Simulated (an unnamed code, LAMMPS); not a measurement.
# A ladder of settings on liquid ethylene carbonate at 313 K (110 atoms)

One fixed geometry of liquid ethylene carbonate at 313 K (110 atoms) is solved on a ladder of settings. A setting counts as converged where the r.m.s. difference of forces stays under 1 % of the r.m.s. force.

Calculated with the unnamed code; Kohn-Sham DFT, PBE+D4, PAW (set soft_2), plane waves.

### 1. Set-up

The cell holds 110 atoms: 33 O, 33 C and 44 H. Its edges and angles: a = 10.678 Å, b = 10.678 Å, c = 10.678 Å, α = 90.0°, β = 90.0°, γ = 90.0°. 11 ethylene carbonate placed at random, at 1.32 g/cm³; overlaps pushed apart, then 10 ps at 413 K with MMFF94 bonds, angles, torsions, charges and radii (Halgren, J. Comput. Chem. 17, 490 (1996)) in harmonic and 12-6 forms. Snapshot after 20 ps at 313 K and fixed volume.

What the set-up can't give: The network of contacts between molecules at the start is that of the classical potential that made the cell, and needn't be the one that DFT or experiment would give. The density was typed from a rule of thumb and may lie off the real one at this temperature. Only the Γ point is sampled in the main run, in a cell whose shortest periodic width is 11 Å.

### 2. The classical run that made the cell

A classical potential supplies the starting structure, since it reaches far longer times than DFT.

This step: classical MD, MMFF94 bonds, angles, torsions, charges and radii (Halgren, J. Comput. Chem. 17, 490 (1996)) in harmonic and 12-6 forms (LAMMPS 22 Jul 2025 - Update 4).

Input file in.lmp:

```
# liquid ethylene carbonate
units real
atom_style full
boundary p p p
bond_style harmonic
angle_style harmonic
dihedral_style opls
improper_style harmonic
special_bonds lj 0 0 0.5 coul 0 0 0.75
read_data data.lmp
neigh_modify delay 0 every 1 check yes one 4000
comm_modify cutoff 12.0
timestep 0.5
thermo_style custom step time temp pe press density
thermo_modify norm yes
# push overlapping molecules apart
pair_style soft 2.6
pair_coeff * * 0.0
variable a equal ramp(1,60)
fix ad all adapt 1 pair soft a * * v_a
velocity all create 413 278063 mom yes dist gaussian
fix lim all nve/limit 0.03
fix lan all langevin 413 413 50 278064 zero yes
thermo 1000
run 3000 post no
unfix ad
pair_style lj/cut/coul/long 9.0
pair_modify mix arithmetic tail yes
pair_coeff 1 1 0.0763 2.9870   # O
pair_coeff 2 2 0.0678 3.4070   # C
pair_coeff 3 3 0.0763 3.0430   # O
pair_coeff 4 4 0.0678 3.3680   # C
pair_coeff 5 5 0.0216 2.5400   # H
kspace_style pppm 1.0e-4
# [... 17 lines left out ...]
compute msd all msd com yes
thermo 5000
fix md all nvt temp 313 313 100
run 20000 post no
print "== T313: mean square displacement over the hold $(c_msd[4]:%.2f) A^2"
unfix md
uncompute msd
write_dump all custom T313.dump id type xs ys zs modify sort id
```

Started as:

```bash
$ lmp -in in.lmp -log none -nocite
```

Numbers of over 12 decimals in the logs are rounded to 6 here.

Log:

```text
LAMMPS (22 Jul 2025 - Update 4)
Reading data file ...
  orthogonal box = (0 0 0) to (10.67847 10.67847 10.67847)
  110 atoms
  orthogonal box = (0 0 0) to (10.67847 10.67847 10.67847)
  110 bonds
  187 angles
  209 dihedrals
  11 impropers
   Step          Time           Temp          PotEng         Press         Density
         0   0              413            0.61337279     6003.7144      1.3210011
      1000   500            399.35523      1.9115443      16540.811      1.3210011
      2000   1000           419.63272      1.6297548      18170.083      1.3210011
      3000   1500           373.1715       1.5504502      12586.984      1.3210011
PPPM initialization ...
  G vector (1/distance) = 0.29101752
  grid = 6 6 6
  estimated relative force accuracy = 4.7802088e-05
   Step          Time           Temp          PotEng         Press         Density
      3000   1500           373.1715      -1.4089135      912.47152      1.3210011
      3100   1550           373.1715      -3.0218495      6309.4268      1.3210011
      3200   1600           373.1715      -3.141028       4528.6774      1.3210011
      3300   1650           373.1715      -3.1839311      2602.802       1.3210011
[... 2 lines left out ...]
  Energy initial, next-to-last, final =
     -1.40891350463057  -3.18371141971119  -3.18393106267573
  Force two-norm initial, final = 405.04837 7.0066383
  Iterations, force evaluations = 300 600
   Step          Time           Temp          PotEng         Press         Density
         0   0              413           -3.1839311      3088.6053      1.3210011
      1000   500            412.55194     -2.0642032      3456.1894      1.3210011
      2000   1000           427.48232     -2.1273232      11071.147      1.3210011
   Step          Time           Temp          PotEng         Press         Density
      2000   1000           427.48232     -2.1273232      11071.147      1.3210011
[... 5 lines left out ...]
   Step          Time           Temp          PotEng         Press         Density
[... 4 lines left out ...]
   Step          Time           Temp          PotEng         Press         Density
[... 2 lines left out ...]
     25000   24000          359.45617     -2.2879269      11942.613      1.3210011
     30000   29000          305.6015      -2.2123287      1405.234       1.3210011
     35000   34000          292.6416      -2.3326011      508.54476      1.3210011
     37000   36000          292.5638      -2.2913727      9925.6933      1.3210011
== T313: mean square displacement over the hold 7.83 A^2
```

The input also reads data.lmp (atoms, bonds and types; not printed here).

### 3. Plane-wave single point

The first run fixes the reference, at a cutoff of 420 eV.

Input file input.yaml:

```yaml
crystal:
  lattice:
    - [10.67847, 0.0, 0.0]
    - [0.0, 10.67847, 0.0]
    - [0.0, 0.0, 10.67847]
  atoms:
    - { symbol: O, position: [0.31959, 0.21656, 0.64394] }
    - { symbol: C, position: [0.25269, 0.21141, 0.73405] }
    - { symbol: O, position: [0.13503, 0.18267, 0.73786] }
    - { symbol: C, position: [0.0901, 0.21617, 0.86007] }
    - { symbol: C, position: [0.21091, 0.20329, 0.93602] }
    - { symbol: O, position: [0.29733, 0.25379, 0.84398] }
    - { symbol: H, position: [0.05889, 0.31635, 0.85654] }
    - { symbol: H, position: [0.01684, 0.16004, 0.89762] }
    - { symbol: H, position: [0.23852, 0.1085, 0.96665] }
    - { symbol: H, position: [0.21219, 0.26807, 0.01539] }
    - { symbol: O, position: [0.6155, 0.11235, 0.28546] }
    - { symbol: C, position: [0.63857, 0.1532, 0.18399] }
    - { symbol: O, position: [0.64398, 0.2754, 0.14926] }
    - { symbol: C, position: [0.65118, 0.27622, 0.02018] }
    - { symbol: C, position: [0.72006, 0.16352, 0.99284] }
    - { symbol: O, position: [0.68285, 0.08108, 0.09451] }
    - { symbol: H, position: [0.5527, 0.27313, 0.98506] }
    - { symbol: H, position: [0.69805, 0.35988, 0.99349] }
    - { symbol: H, position: [0.81402, 0.19547, 0.01519] }
    - { symbol: H, position: [0.70582, 0.13422, 0.89273] }
    - { symbol: O, position: [0.32383, 0.93549, 0.78737] }
    - { symbol: C, position: [0.33658, 0.8986, 0.67883] }
    - { symbol: O, position: [0.28533, 0.79266, 0.63292] }
    - { symbol: C, position: [0.30851, 0.79984, 0.50954] }
    - { symbol: C, position: [0.43987, 0.85597, 0.50744] }
    - { symbol: O, position: [0.42289, 0.94679, 0.60406] }
    - { symbol: H, position: [0.31045, 0.70995, 0.46856] }
    - { symbol: H, position: [0.23534, 0.85875, 0.46569] }
    - { symbol: H, position: [0.44951, 0.89997, 0.4178] }
    - { symbol: H, position: [0.51879, 0.79686, 0.52918] }
    - { symbol: O, position: [0.84385, 0.32054, 0.42296] }
    - { symbol: C, position: [0.84075, 0.40608, 0.3505] }
    - { symbol: O, position: [0.79951, 0.52347, 0.3773] }
    - { symbol: C, position: [0.84562, 0.59851, 0.27399] }
    - { symbol: C, position: [0.84602, 0.51342, 0.16665] }
    - { symbol: O, position: [0.87051, 0.39423, 0.22709] }
    - { symbol: H, position: [0.79171, 0.68466, 0.2702] }
    - { symbol: H, position: [0.94045, 0.61858, 0.30358] }
    - { symbol: H, position: [0.92121, 0.53065, 0.09846] }
    - { symbol: H, position: [0.75602, 0.50858, 0.11634] }
    - { symbol: O, position: [0.1109, 0.4449, 0.36193] }
    - { symbol: C, position: [0.20698, 0.45909, 0.29783] }
    - { symbol: O, position: [0.22646, 0.44271, 0.1739] }
    - { symbol: C, position: [0.34565, 0.48968, 0.14159] }
    - { symbol: C, position: [0.40944, 0.46731, 0.26164] }
    - { symbol: O, position: [0.31646, 0.49316, 0.34787] }
    - { symbol: H, position: [0.3654, 0.44493, 0.05393] }
    - { symbol: H, position: [0.33938, 0.58924, 0.11404] }
    - { symbol: H, position: [0.48459, 0.53788, 0.26673] }
    - { symbol: H, position: [0.4356, 0.36852, 0.27749] }
    - { symbol: O, position: [0.05139, 0.14792, 0.11506] }
    - { symbol: C, position: [0.09098, 0.13497, 0.22154] }
    - { symbol: O, position: [0.03623, 0.07406, 0.31655] }
    - { symbol: C, position: [0.10364, 0.11056, 0.4227] }
    - { symbol: C, position: [0.23392, 0.13099, 0.37698] }
    - { symbol: O, position: [0.20395, 0.17625, 0.25768] }
    - { symbol: H, position: [0.07267, 0.20026, 0.46175] }
    - { symbol: H, position: [0.10465, 0.02803, 0.49054] }
    - { symbol: H, position: [0.29426, 0.04847, 0.37123] }
    - { symbol: H, position: [0.27841, 0.19741, 0.43897] }
    - { symbol: O, position: [0.24487, 0.8118, 0.23552] }
    - { symbol: C, position: [0.18172, 0.82988, 0.14167] }
    - { symbol: O, position: [0.21254, 0.89874, 0.03909] }
    - { symbol: C, position: [0.10996, 0.87671, 0.96501] }
    - { symbol: C, position: [0.00297, 0.84586, 0.04577] }
    - { symbol: O, position: [0.07003, 0.7777, 0.12999] }
    - { symbol: H, position: [0.08956, 0.95588, 0.90621] }
    - { symbol: H, position: [0.13549, 0.80048, 0.91019] }
    - { symbol: H, position: [0.9411, 0.79226, 0.98871] }
    - { symbol: H, position: [0.95827, 0.92799, 0.08947] }
    - { symbol: O, position: [0.52407, 0.55482, 0.87084] }
    - { symbol: C, position: [0.53781, 0.51823, 0.76399] }
    - { symbol: O, position: [0.56061, 0.39713, 0.73576] }
    - { symbol: C, position: [0.57291, 0.37936, 0.60287] }
    - { symbol: C, position: [0.50633, 0.49137, 0.56286] }
    - { symbol: O, position: [0.52334, 0.58622, 0.65601] }
    - { symbol: H, position: [0.66886, 0.38889, 0.57831] }
    - { symbol: H, position: [0.53849, 0.28945, 0.56466] }
    [... 26 atom lines left out ...]
    - { symbol: C, position: [0.0334, 0.6319, 0.59666] }
    - { symbol: O, position: [0.90369, 0.6117, 0.62815] }
    - { symbol: H, position: [0.18948, 0.49652, 0.63498] }
    - { symbol: H, position: [0.05587, 0.42282, 0.56542] }
    - { symbol: H, position: [0.03562, 0.66663, 0.50348] }
    - { symbol: H, position: [0.0636, 0.7042, 0.6609] }
kpoints:
  mp_grid: { grid: [1, 1, 1] }
hamiltonian:
  xc: pbe
  dispersion: d4
scf:
  occupations: { method: fixed }
output:
  forces: true
  stress: true
  populations: true
  dos:
    method: { smearing: { sigma: 0.15 } }
    de: 0.1
    projected: { site_lists: { C: [C], H: [H], O: [O] } }
  eigenvalues: true
  write_density: true
  write_potential: true
  volumetric_format: npy
  elf: true
```

Started as:

```bash
$ dft run input.yaml --threads 4 --pin off --max-ram 8192MiB --backend cpu --events-out ev --progress --plain --runs-dir out
```

Log:

```text
Engine: dft, aarch64-unknown-linux-gnu
Pseudopotentials: kind: paw
Pseudopotential: O, paw, valence charge 6, recommended cutoff 420 eV (normal), O.paw
Pseudopotential: C, paw, valence charge 4, recommended cutoff 420 eV (normal), C.paw
Pseudopotential: H, paw, valence charge 1, recommended cutoff 420 eV (normal), H.paw
[... 5 lines on functional and potentials left out ...]
Crystal: 110 atoms, lattice volume = 1217.663 Å³
Basis set: ecut = 420 eV, 23847 PW (Γ), exchange–correlation on 144×144×144 points (8 copies of the dense FFT grid, shifted against one another)
Bands: 297, of which v1, the nominal top of the filled ones, is band 187 counted from 1 (186 counted from 0)
Symmetry: 1 space group operations
Space group: P1 (ITA 1), of the structure as read, at distance tolerance 1.1e-4 Å
k-points: 1
[... 7 lines on functional and potentials left out ...]
Initial density: superposition of atomic densities (neutral atoms: chi_scale 0, normalization atom), corrected by the library's trained network
Initial wavefunctions: pseudopotential atomic-orbital guess
Functional: x = pbe(κ = 0.804, μ = 0.219515), c = pbe(β = 0.066725)
SCF iter   1: F=—  HF=-27689.262445 eV  |F-HF|=—  |Δ(HF+E_count)|=         —  Δρ=6.37e-3  dr2=4.50e-1  ethr=1.77e-3  ⟨swp⟩=5.0  Hψ=1028  notcnv=0  defer=108
preconditioner: auto → Resta (q_TF=auto, 2.241 Å⁻¹)  ε∞=2.4  [insulator: Δε(μ)=5.395 eV  Ē_g=17.171 eV  n_scr=250 (ndim 8)  ℏωp=20.6 eV  f_vac=0.272  ε∞_Penn≈2.4]
SCF iter   2: F=—  HF=-27689.193413 eV  |F-HF|=—  |Δ(HF+E_count)|=   6.90e-2  Δρ=3.51e-3  dr2=9.45e-2  ethr=1.20e-4  ⟨swp⟩=2.0  Hψ=508  notcnv=0  defer=107
SCF iter   3: F=—  HF=-27689.190077 eV  |F-HF|=—  |Δ(HF+E_count)|=   3.34e-3  Δρ=1.52e-3  dr2=2.91e-2  ethr=2.53e-5  ⟨swp⟩=2.0  Hψ=364  notcnv=0  defer=108
SCF iter   4: F=—  HF=-27689.189375 eV  |F-HF|=—  |Δ(HF+E_count)|=   7.02e-4  Δρ=4.04e-4  dr2=2.55e-3  ethr=7.79e-6  ⟨swp⟩=2.0  Hψ=364  notcnv=0  defer=108
SCF iter   5: F=—  HF=-27689.189183 eV  |F-HF|=—  |Δ(HF+E_count)|=   1.92e-4  Δρ=2.07e-4  dr2=5.56e-4  ethr=6.82e-7  ⟨swp⟩=2.0  Hψ=383  notcnv=0  defer=108
SCF iter   6: F=—  HF=-27689.189116 eV  |F-HF|=—  |Δ(HF+E_count)|=   6.72e-5  Δρ=1.04e-4  dr2=1.20e-4  ethr=1.49e-7  ⟨swp⟩=3.0  Hψ=383  notcnv=0  defer=108
SCF iter   7: F=—  HF=-27689.189075 eV  |F-HF|=—  |Δ(HF+E_count)|=   4.05e-5  Δρ=3.16e-5  dr2=1.01e-5  ethr=3.22e-8  ⟨swp⟩=2.0  Hψ=381  notcnv=0  defer=106
SCF iter   8: F=—  HF=-27689.190803 eV  |F-HF|=—  |Δ(HF+E_count)|=   1.73e-3  Δρ=1.78e-5  dr2=3.31e-6  ethr=2.69e-9  ⟨swp⟩=3.0  Hψ=478  notcnv=0  defer=106
SCF iter   9: F=—  HF=-27689.190803 eV  |F-HF|=—  |Δ(HF+E_count)|=   4.72e-7  Δρ=4.46e-6  dr2=2.16e-7  ethr=8.84e-10  ⟨swp⟩=2.0  Hψ=381  notcnv=0  defer=106
SCF iter  10: F=-27689.190803 eV  HF=-27689.190803 eV  |F-HF|=2.90e-8  |Δ(HF+E_count)|=   3.93e-8  Δρ=2.35e-6  dr2=5.79e-8  ethr=2.67e-11  ⟨swp⟩=20.0  Hψ=2850  notcnv=0
SCF 1 converged in 10 iterations: F = -27689.190803 eV  dr2 = 5.79e-8
  greatest PAW one-centre occupation: 0.878 electrons in one spin orbital (limit 2), on the O atom at site 10 (counted from 0), in its partial waves of l = 0
WARN: The input density's exchange-correlation potential varies sharply where the density is thin. Do not read a vacuum level from v_tot or v_xc, or from such a field of the output density. On a cell that repeats whose density bears no net charge and no dipole along the vacuum's axis use v_es (v_loc + v_h of the components); [...]
SCF converged after 10 iterations
Free energy (F): -27689.190803 eV
Harris-Foulkes:  -27689.190803 eV  (|F-HF|=2.90e-8)
Internal energy: -27689.190803 eV  (E = F + TS)
E sigma→0 (E₀):  -27689.190803 eV
Fermi energy:    -0.903598 eV
--- Per-component energies (eV) ---
  E_band       = -3230.754511
  E_kinetic    = 9424.401634
  E_local      = -32127.228818  (includes V_loc(G=0)·N_el)
  E_nonlocal   = 2566.334802
  E_hartree    = 11951.151488
  E_xc         = -4395.153203
  E_vxc        = -5551.119185  (∫ρ·V_xc dr)
  E_paw        = -8528.746151  (= ΣΔE_a)
  E_vpaw       = -1445.458638  (= ΣTr[D̂ρ^β])
  E_aug_tail   = 0.020360  (compensation charges beyond the density's cutoff)
  E_ewald      = -6574.241421
  E_disp       = -5.729495  (pairwise vdW)
  E_smearing   = -0.000000  (= −TS)
  E_closure    = -0.000000  (closes the sum)
  Σ components = -27689.190803   (vs F -27689.190803, Δ=0.00e0)
--- Forces (eV/Å), atoms counted from 1 ---
  atom   1  O      0.22212945    -0.40904582    -1.76814814
  atom   2  C      2.53806716     1.63663486    -0.00404597
  atom   3  O     -2.34235510    -1.03176951    -0.52042206
  atom   4  C      0.79049250     1.14867784     1.16737866
  atom   5  C     -0.29991767     1.32625439     0.56632864
  atom   6  O      0.14161416    -0.84325133     0.86522733
  atom   7  H      0.19333287    -0.72293767     0.03223231
  atom   8  H     -0.77317881    -0.90213156    -0.27739609
  atom   9  H     -0.09936521     0.22497729    -0.35147193
  atom  10  H     -0.01742988    -0.21887409     0.01211218
  atom  11  O     -1.00130501     0.20862044     1.15656348
  atom  12  C      0.94889053     0.40152530     0.98059450
  atom  13  O     -0.89507956     0.05281396     2.57145808
  atom  14  C     -2.81077013     1.19541276    -1.21926562
[...]
atom 109  H      0.24323808     0.06000126    -1.13650693
  atom 110  H      0.66640852     0.28608391     0.20916799
  max |Σ_I F_I| component: 2.11e-4 eV/Å
--- Stress (GPa, compression-positive) ---
        3.688185      -0.294131      -0.134236
       -0.294131       2.063182      -0.175675
       -0.134237      -0.175675       5.005840
  P = ⅓ Tr σ = 3.5857 GPa (35.857 kbar)
--- Band table (eV) ---
  k-point 0: bands = ["-24.3449", "-24.2359", "-24.2131", "-24.0370", [... 281 levels ...], "11.1257", "11.1564", "11.2310", "11.2706", "11.2739", "11.3286", "11.3949", "11.4490", "11.5341", "11.5594", "11.6019", "11.6736"]
--- Löwdin populations: 110 sites ---
  site symbol       q [e]
     0      O      6.4330
     1      C      3.2738
     2      O      6.2600
[...]
109      H      0.7875
  spilling = 0.013584 (of n_electrons = 374.000000)
```

It took 29 s on 4 threads of Arm Neoverse N1, shared host; peak memory 1.3 GiB; 1.9 min of CPU time.

The program notes that the exchange-correlation potential is rough where the density is thin.

The run gave:

| Item | Value |
| --- | --- |
| free energy | -27689.1908 eV |
| free energy per atom | -251.7199 eV/atom |
| SCF cycles | 10 |
| pressure | 3.586 GPa |
| r.m.s. force component | 1.049 eV/Å |
| longest force | 4.563 eV/Å |
| Fermi energy | -0.9036 eV |
| gap (highest filled to lowest empty level) | 5.282 eV |
| spilling of the projection | 0.01358 |

The r.m.s. force component of 1.0 eV/Å and the pressure of 3.6 GPa set the scale for the differences below.

### 4. Functional r2SCAN+D4 (500 eV)

The meta-GGA r2SCAN uses the kinetic energy density as well as the density and its gradient. Besides, the parameters of the dispersion term change with the functional and the cutoff goes from 420 to 500 eV.

This step: Kohn-Sham DFT, r2SCAN+D4, PAW (set soft_2), plane waves (unnamed code).

input.yaml, as its differences from that of step 3:

```diff
@@ -10,3 +10,3 @@
 hamiltonian:
-  xc: pbe
+  xc: r2scan
   dispersion: d4
@@ -23,5 +23 @@
   eigenvalues: true
-  write_density: true
-  write_potential: true
-  volumetric_format: npy
-  elf: true
```

Log:

```text
[...]
Crystal: 110 atoms, lattice volume = 1217.663 Å³
Basis set: ecut = 500 eV, 31103 PW (Γ), exchange–correlation on 320×320×320 points (64 copies of the dense FFT grid, shifted against one another)
Bands: 297, of which v1, the nominal top of the filled ones, is band 187 counted from 1 (186 counted from 0)
Symmetry: 1 space group operations
[...]
k-points: 1
[...]
SCF iter   1: F=—  HF=-27748.015199 eV  |F-HF|=—  |Δ(HF+E_count)|=         —  Δρ=1.09e-2  dr2=1.40e0  dr2_τ=1.07e1  ethr=1.77e-3  ⟨swp⟩=5.0  Hψ=1037  notcnv=0  defer=108
[...]
SCF iter  10: F=—  HF=-27747.583886 eV  |F-HF|=—  |Δ(HF+E_count)|=   8.31e-7  Δρ=3.51e-6  dr2=1.44e-7  dr2_τ=2.03e-8  ethr=2.67e-11  ⟨swp⟩=17.0  Hψ=2186  notcnv=0
SCF iter  11: F=-27747.583886 eV  HF=-27747.583886 eV  |F-HF|=3.97e-8  |Δ(HF+E_count)|=   1.63e-7  Δρ=8.54e-7  dr2=1.16e-8  dr2_τ=9.62e-10  ethr=2.67e-11  ⟨swp⟩=5.0  Hψ=1067  notcnv=0
SCF 1 converged in 11 iterations: F = -27747.583886 eV  dr2 = 1.16e-8
[...]
SCF converged after 11 iterations
Free energy (F): -27747.583886 eV
[...]
Internal energy: -27747.583886 eV  (E = F + TS)
E sigma→0 (E₀):  -27747.583886 eV
Fermi energy:    -1.320606 eV
[...]
Σ components = -27747.583886   (vs F -27747.583886, Δ=0.00e0)
--- Forces (eV/Å), atoms counted from 1 ---
  atom   1  O     -0.23683235    -0.47442640    -1.20441243
  atom   2  C      2.70176742     1.74703208    -0.15946427
  atom   3  O     -1.90133516    -0.88617357    -0.38187488
  atom   4  C      0.70185809     1.21365365     1.28444270
[...]
atom 110  H      0.59392095     0.08313306     0.06350267
  max |Σ_I F_I| component: 1.25e-4 eV/Å
--- Stress (GPa, compression-positive) ---
        1.685947      -0.341261       0.029140
       -0.341261       0.130585       0.016918
        0.029140       0.016918       2.247744
  P = ⅓ Tr σ = 1.3548 GPa (13.548 kbar)
--- Band table (eV) ---
[...]
--- Löwdin populations: 110 sites ---
  site symbol       q [e]
     0      O      6.4588
     1      C      3.2293
     2      O      6.2823
[...]
109      H      0.7875
  spilling = 0.013693 (of n_electrons = 374.000000)
```

Run time: 77 s. Hardware: 4 threads; peak memory 3 GiB.

Forces differ from the reference by 211 meV/Å r.m.s., 20 % of their size; the pressure by -2.2 GPa and the gap by +0.58 eV. It took 77 s and 11 cycles; the reference's time can't be set against it, since the two runs asked for unlike analyses.

(Part 1 of 4 ends here.)

[Logs are printed without paths, hosts, clocks, repeated set-up lines and the standing remarks that a program may print on its own settings, such as how far it seeks lower states.]

[Hosts, paths, dates, database ids (printed as entryN), source tags and the programs' standing remarks are cut or masked in the printed files.]

[The MMFF94 radii named for the starting cell were scaled by 0.96; in molecules described by MMFF94, hydrogen bound to N, O or S took a small fixed 12-6 site in their place.]
